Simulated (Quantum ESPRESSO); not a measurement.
## AgI (Fm-3m): phonons by linear response

How does AgI (Fm-3m) vibrate, and is this structure a minimum?

Program: Quantum ESPRESSO 7.5. Level of theory: DFT LDA, scalar-relativistic, plane waves, PseudoDojo norm-conserving pseudopotentials. Results are calculated unless marked as measured.

**1. The starting structure**

The structure is cubic, space group Fm-3m (No. 225). The conventional cell has a = 6.169 Å, b = 6.169 Å, c = 6.169 Å, α = 90.00°, β = 90.00°, γ = 90.00°. Nearest to Ag lie 6 I at 3.08 Å. I has 6 Ag at 3.08 Å nearest. Farther neighbours and most contacts between anions are not listed.

Coordinates:

```cif
data_structure
_symmetry_space_group_name_H-M 'Fm-3m'
_symmetry_Int_Tables_number 225
_cell_length_a 6.1690
_cell_length_b 6.1690
_cell_length_c 6.1690
_cell_angle_alpha 90.000
_cell_angle_beta 90.000
_cell_angle_gamma 90.000
_cell_volume 234.77
loop_
_atom_site_label
_atom_site_type_symbol
_atom_site_symmetry_multiplicity
_atom_site_Wyckoff_symbol
_atom_site_fract_x
_atom_site_fract_y
_atom_site_fract_z
_atom_site_occupancy
Ag1 Ag 4 a 0.00000 0.00000 0.00000 1
I1 I 4 b 0.00000 0.50000 0.00000 1
```

**2. A probe with smearing**

A cheap run with smearing and empty bands tells whether the crystal has a gap, which decides between fixed occupations and smearing later on.

Input file probe.in:

```
&CONTROL
  calculation = 'scf'
  prefix      = 'x'
  outdir      = './tmp'
  pseudo_dir  = './pseudo'
  tprnfor     = .true.
  tstress     = .true.
  verbosity   = 'high'
/
&SYSTEM
  ibrav       = 2
  celldm(1)   = 11.65772046
  nat         = 2
  ntyp        = 2
  ecutwfc     = 86.0
  occupations = 'smearing'
  smearing    = 'gaussian'
  degauss     = 0.01
/
&ELECTRONS
  conv_thr         = 1.0d-07
  mixing_beta      = 0.7
  electron_maxstep = 100
/
ATOMIC_SPECIES
 Ag    107.8682  Ag.upf
 I     126.9045  I.upf
ATOMIC_POSITIONS crystal
 Ag     0.000000000   0.000000000   0.000000000
 I      0.500000000   0.500000000   0.500000000
K_POINTS automatic
 6 6 6 0 0 0
```

On the command line:

```sh
$ OMP_NUM_THREADS=1 mpirun -n 4 pw.x -nk 4 -in probe.in > probe.out
```

Output:

```text
[banners, grids, parts of the stress and lines that vanish by symmetry left out]
Program PWSCF v.7.5
     bravais-lattice index     =            2
     lattice parameter (alat)  =      11.6577  a.u.
[...]
kinetic-energy cutoff     =      86.0000  Ry
     charge density cutoff     =     344.0000  Ry
     scf convergence threshold =      1.0E-07
[...]
Exchange-correlation= SLA  PW   NOGX NOGC
                           (   1   4   0   0   0   0   0)
[...]
48 Sym. Ops., with inversion, found
[...]
(     0          1          0      )
                  (     0          0          1      )
[...]
(  0.0000000  1.0000000  0.0000000 )
                  (  0.0000000  0.0000000  1.0000000 )
[...]
(     1          0         -1      )
                  (     0          0         -1      )
[...]
(  0.0000000 -1.0000000  0.0000000 )
[...]
(     0          1         -1      )
                  (     0          1          0      )
[...]
( -1.0000000  0.0000000  0.0000000 )
                  (  0.0000000  1.0000000  0.0000000 )
[...]
number of k points=    16  Gaussian smearing, width (Ry)=  0.0100
[...]
End of self-consistent calculation
[...]
the Fermi energy is     7.4006 ev
!    total energy              =    -336.00921662 Ry
[...]
convergence has been achieved in   7 iterations
[...]
atom    1 type  1   force =     0.00000000    0.00000000    0.00000000
     atom    2 type  2   force =     0.00000000    0.00000000    0.00000000
[...]
Total force =     0.000000     Total SCF correction =     0.000000
[...]
total   stress  (Ry/bohr**3)                   (kbar)     P=      -51.42
[...]
XML data file, charge density, pseudopotentials, collected wavefunctions

   JOB DONE.
```

It took 5.9 s on 4 MPI ranks of Arm Neoverse V2, shared host; 23 s of CPU time.

Read from the output:

| Item | Value |
| --- | --- |
| volume per atom | 29.35 Å³ |
| pressure | -5.142 GPa |
| gap on the k-mesh | 0.5124 eV |

A gap of 0.51 eV opens on this mesh, so the crystal is taken as an insulator; the start stands at -5.1 GPa.

**3. Relaxing the cell and atoms**

The harmonic expansion starts where the forces on the atoms vanish, and stress shifts the frequencies, so cell and atoms are relaxed with tight thresholds.

Input file relax.in:

```
&CONTROL
  calculation   = 'vc-relax'
  prefix        = 'x'
  outdir        = './tmp'
  pseudo_dir    = './pseudo'
  tprnfor       = .true.
  tstress       = .true.
  forc_conv_thr = 2.0d-05
  etot_conv_thr = 1.0d-07
  nstep         = 40
/
&SYSTEM
  ibrav       = 2
  celldm(1)   = 11.65772046
  nat         = 2
  ntyp        = 2
  ecutwfc     = 86.0
  occupations = 'fixed'
  nbnd        = 15
/
&ELECTRONS
  conv_thr         = 1.0d-11
  mixing_beta      = 0.7
  electron_maxstep = 100
/
&IONS
/
&CELL
  press_conv_thr = 0.1
/
ATOMIC_SPECIES
 Ag    107.8682  Ag.upf
 I     126.9045  I.upf
ATOMIC_POSITIONS crystal
 Ag     0.000000000   0.000000000   0.000000000
 I      0.500000000   0.500000000   0.500000000
K_POINTS automatic
 8 8 8 0 0 0
```

On the command line:

```sh
$ OMP_NUM_THREADS=1 mpirun -n 4 pw.x -nk 4 -in relax.in > relax.out
```

Output:

```text
[banners, grids, parts of the stress and lines that vanish by symmetry left out]
[banner, memory and clock lines left out]
Program PWSCF v.7.5

[...]
kinetic-energy cutoff     =      86.0000  Ry
     charge density cutoff     =     344.0000  Ry
     scf convergence threshold =      1.0E-11
[...]
energy convergence thresh.=      1.0E-07
     force convergence thresh. =      2.0E-05
     press convergence thresh. =      1.0E-01
     Exchange-correlation= SLA  PW   NOGX NOGC
                           (   1   4   0   0   0   0   0)
[...]
48 Sym. Ops., with inversion, found
[...]
number of k points=    29
[...]
End of self-consistent calculation
[...]
highest occupied, lowest unoccupied level (ev):     7.1252    7.6394
!    total energy              =    -336.00942828 Ry
[...]
convergence has been achieved in   9 iterations
[...]
atom    1 type  1   force =    -0.00000000   -0.00000000    0.00000000
     atom    2 type  2   force =     0.00000000   -0.00000000    0.00000000
     Total force =     0.000000     Total SCF correction =     0.000000
[...]
total   stress  (Ry/bohr**3)                   (kbar)     P=      -51.56
[...]
number of bfgs steps    =   0
[...]
CELL_PARAMETERS (alat= 11.65772046)
[...]
ATOMIC_POSITIONS (crystal)
Ag               0.0000000000       -0.0000000000       -0.0000000000
I                0.5000000000        0.5000000000        0.5000000000
[...]
New effective cutoffs (rho, wfc):  350.05   87.53
[...]
End of self-consistent calculation
[...]
highest occupied, lowest unoccupied level (ev):     7.5443    7.9911
!    total energy              =    -336.01279519 Ry
[...]
convergence has been achieved in   6 iterations
[...]
atom    1 type  1   force =     0.00000000    0.00000000    0.00000000
     atom    2 type  2   force =     0.00000000    0.00000000    0.00000000
     Total force =     0.000000     Total SCF correction =     0.000000
[...]
total   stress  (Ry/bohr**3)                   (kbar)     P=      -44.16
[...]
number of bfgs steps    =   1
[...]
WARNING: bfgs curvature condition failed, Theta= 0.951
[...]
CELL_PARAMETERS (alat= 11.65772046)
[...]
ATOMIC_POSITIONS (crystal)
Ag               0.0000000000       -0.0000000000       -0.0000000000
I                0.5000000000        0.5000000000        0.5000000000
[...]
New effective cutoffs (rho, wfc):  359.52   89.89
[...]
End of self-consistent calculation
[...]
highest occupied, lowest unoccupied level (ev):     8.2037    8.5440
!    total energy              =    -336.01666404 Ry
[...]
convergence has been achieved in  11 iterations
[...]
atom    1 type  1   force =     0.00000000    0.00000000    0.00000000
     atom    2 type  2   force =     0.00000000    0.00000000    0.00000000
     Total force =     0.000000     Total SCF correction =     0.000000
[...]
total   stress  (Ry/bohr**3)                   (kbar)     P=      -30.34
[...]
number of bfgs steps    =   2
[...]
CELL_PARAMETERS (alat= 11.65772046)
[...]
ATOMIC_POSITIONS (crystal)
[...]
New effective cutoffs (rho, wfc):  374.47   93.63
[...]
End of self-consistent calculation
[...]
total   stress  (Ry/bohr**3)                   (kbar)     P=       -1.96
[...]
number of bfgs steps    =   3
[...]
CELL_PARAMETERS (alat= 11.65772046)
[...]
ATOMIC_POSITIONS (crystal)
[...]
New effective cutoffs (rho, wfc):  375.49   93.89
[...]
End of self-consistent calculation
[...]
highest occupied, lowest unoccupied level (ev):     9.3404    9.4973
!    total energy              =    -336.01922591 Ry
[...]
convergence has been achieved in   6 iterations
[...]
atom    1 type  1   force =     0.00000000    0.00000000   -0.00000000
     atom    2 type  2   force =     0.00000000    0.00000000    0.00000000
     Total force =     0.000000     Total SCF correction =     0.000000
[...]
total   stress  (Ry/bohr**3)                   (kbar)     P=        0.30
[...]
number of bfgs steps    =   4
[...]
CELL_PARAMETERS (alat= 11.65772046)
[...]
ATOMIC_POSITIONS (crystal)
[...]
New effective cutoffs (rho, wfc):  375.35   93.85
[...]
End of self-consistent calculation
[...]
highest occupied, lowest unoccupied level (ev):     9.3307    9.4891
!    total energy              =    -336.01922610 Ry
[...]
convergence has been achieved in   5 iterations
[...]
atom    1 type  1   force =     0.00000000    0.00000000    0.00000000
     atom    2 type  2   force =     0.00000000    0.00000000    0.00000000
     Total force =     0.000000     Total SCF correction =     0.000000
[...]
total   stress  (Ry/bohr**3)                   (kbar)     P=       -0.00
[...]
number of bfgs steps    =   5
[...]
small trust_radius: resetting bfgs history
[...]
CELL_PARAMETERS (alat= 11.65772046)
[...]
ATOMIC_POSITIONS (crystal)
[...]
New effective cutoffs (rho, wfc):  375.35   93.85
[...]
End of self-consistent calculation
[...]
highest occupied, lowest unoccupied level (ev):     9.3307    9.4891
!    total energy              =    -336.01922610 Ry
[...]
convergence has been achieved in   1 iterations
[...]
atom    1 type  1   force =    -0.00000000   -0.00000000   -0.00000000
     atom    2 type  2   force =     0.00000000   -0.00000000   -0.00000000
     Total force =     0.000000     Total SCF correction =     0.000000
[...]
total   stress  (Ry/bohr**3)                   (kbar)     P=       -0.00
[...]
bfgs converged in   7 scf cycles and   6 bfgs steps
[...]
End of BFGS Geometry Optimization
     Final enthalpy           =    -336.0192261023 Ry
     File ./tmp/x.bfgs deleted, as requested
[...]
CELL_PARAMETERS (alat= 11.65772046)
[...]
ATOMIC_POSITIONS (crystal)
Ag               0.0000000000        0.0000000000       -0.0000000000
I                0.5000000000        0.5000000000        0.5000000000
[...]
Final scf calculation at the relaxed structure.
[...]
kinetic-energy cutoff     =      86.0000  Ry
     charge density cutoff     =     344.0000  Ry
     scf convergence threshold =      1.0E-13
[...]
press convergence thresh. =      1.0E-01
     Exchange-correlation= SLA  PW   NOGX NOGC
                           (   1   4   0   0   0   0   0)
[...]
48 Sym. Ops., with inversion, found
[...]
number of k points=    29
[...]
c_bands:  1 eigenvalues not converged
[...]
End of self-consistent calculation
[...]
highest occupied, lowest unoccupied level (ev):     9.3308    9.4892
!    total energy              =    -336.01920074 Ry
[...]
convergence has been achieved in  12 iterations
[...]
atom    1 type  1   force =     0.00000000    0.00000000   -0.00000000
     atom    2 type  2   force =    -0.00000000   -0.00000000    0.00000000
     Total force =     0.000000     Total SCF correction =     0.000000
[...]
total   stress  (Ry/bohr**3)                   (kbar)     P=       -0.13
[...]
XML data file, charge density, pseudopotentials, collected wavefunctions
```

Elapsed: 68 s, on 4 MPI ranks; 4.6 min of CPU time.

The steps of the relaxation:

| step | energy less that of the first step (eV) | largest force (eV/Å) | pressure (GPa) | volume (Å³) |
| --- | --- | --- | --- | --- |
| 1 | 0.0000 | 0.0000 | -5.16 | 58.69 |
| 2 | -0.0458 | 0.0000 | -4.42 | 57.16 |
| 3 | -0.0984 | 0.0000 | -3.03 | 54.92 |
| 4 | -0.1332 | 0.0000 | -0.20 | 51.66 |
| 5 | -0.1333 | 0.0000 | 0.03 | 51.45 |
| 6 | -0.1333 | 0.0000 | 0.00 | 51.48 |
| 7 | -0.1333 | 0.0000 | 0.00 | 51.48 |
| 8 | -0.1330 | 0.0000 | -0.01 | 51.48 |

| conventional cell, symmetrised | before | after | change |
| --- | --- | --- | --- |
| a (Å) | 6.169 | 5.905 | -4.3 % |
| b (Å) | 6.169 | 5.905 | -4.3 % |
| c (Å) | 6.169 | 5.905 | -4.3 % |
| volume (Å³/atom) | 29.35 | 25.74 | -12.3 % |

Final coordinates:

```cif
data_structure
_symmetry_space_group_name_H-M 'P 1'
_symmetry_Int_Tables_number 1
_cell_length_a 4.1756
_cell_length_b 4.1756
_cell_length_c 4.1756
_cell_angle_alpha 60.000
_cell_angle_beta 60.000
_cell_angle_gamma 60.000
_cell_volume 51.48
loop_
_atom_site_label
_atom_site_type_symbol
_atom_site_fract_x
_atom_site_fract_y
_atom_site_fract_z
_atom_site_occupancy
Ag1 Ag 0.00000 0.00000 0.00000 1
I2 I 0.50000 0.50000 0.50000 1
```

The last row of the table of steps is pw.x's closing run on a basis chosen anew for the final cell, so its energy can jump.

This step gave:

```yaml
volume_per_atom: 25.74 Å³
pressure: -0.01300 GPa
gap_on_the_k_mesh: 0.1584 eV
```

The volume changes by -12.3 % from the cell with which this run began.

**4. Self-consistent run for the response**

Perturbation theory inherits every error of the wavefunctions, so the threshold is set near the limit of the arithmetic. With a gap, occupations are fixed, which also allows the response to an electric field.

Input file scf.in:

```
&CONTROL
  calculation = 'scf'
  prefix      = 'x'
  outdir      = './tmp'
  pseudo_dir  = './pseudo'
  tprnfor     = .true.
  tstress     = .true.
/
&SYSTEM
  ibrav       = 2
  celldm(1)   = 11.15929949
  nat         = 2
  ntyp        = 2
  ecutwfc     = 86.0
  occupations = 'fixed'
  nbnd        = 15
/
&ELECTRONS
  conv_thr         = 1.0d-12
  mixing_beta      = 0.7
  electron_maxstep = 100
/
ATOMIC_SPECIES
 Ag    107.8682  Ag.upf
 I     126.9045  I.upf
ATOMIC_POSITIONS crystal
 Ag     0.000000000   0.000000000   0.000000000
 I      0.500000000   0.500000000   0.500000000
K_POINTS automatic
 8 8 8 0 0 0
```

On the command line:

```sh
$ OMP_NUM_THREADS=1 mpirun -n 4 pw.x -nk 4 -in scf.in > scf.out
```

Output:

```text
[banners, grids, parts of the stress and lines that vanish by symmetry left out]
[banner, memory and clock lines left out]
Program PWSCF v.7.5

[...]
kinetic-energy cutoff     =      86.0000  Ry
     charge density cutoff     =     344.0000  Ry
     scf convergence threshold =      1.0E-12
[...]
Exchange-correlation= SLA  PW   NOGX NOGC
                           (   1   4   0   0   0   0   0)
[...]
48 Sym. Ops., with inversion, found
[...]
number of k points=    29
[...]
End of self-consistent calculation
[...]
highest occupied, lowest unoccupied level (ev):     9.3308    9.4892
!    total energy              =    -336.01920074 Ry
[...]
convergence has been achieved in  11 iterations
[...]
atom    1 type  1   force =     0.00000000    0.00000000    0.00000000
     atom    2 type  2   force =     0.00000000   -0.00000000    0.00000000
     Total force =     0.000000     Total SCF correction =     0.000000
[...]
total   stress  (Ry/bohr**3)                   (kbar)     P=       -0.13
[...]
XML data file, charge density, pseudopotentials, collected wavefunctions
```

Wall time 11 s (4 MPI ranks); 42 s of CPU time.

The cell stands at -0.013 GPa, close enough for phonons.

(Part 1 of 3 ends here.)

[Host names and launcher messages were left out of these logs when they were recorded.]

[Logs are printed without paths, hosts, clocks, repeated set-up lines and the standing remarks that a program may print on its own settings, such as how far it seeks lower states.]

[Hosts, paths, dates, database ids (printed as entryN), source tags and the programs' standing remarks are cut or masked in the printed files.]
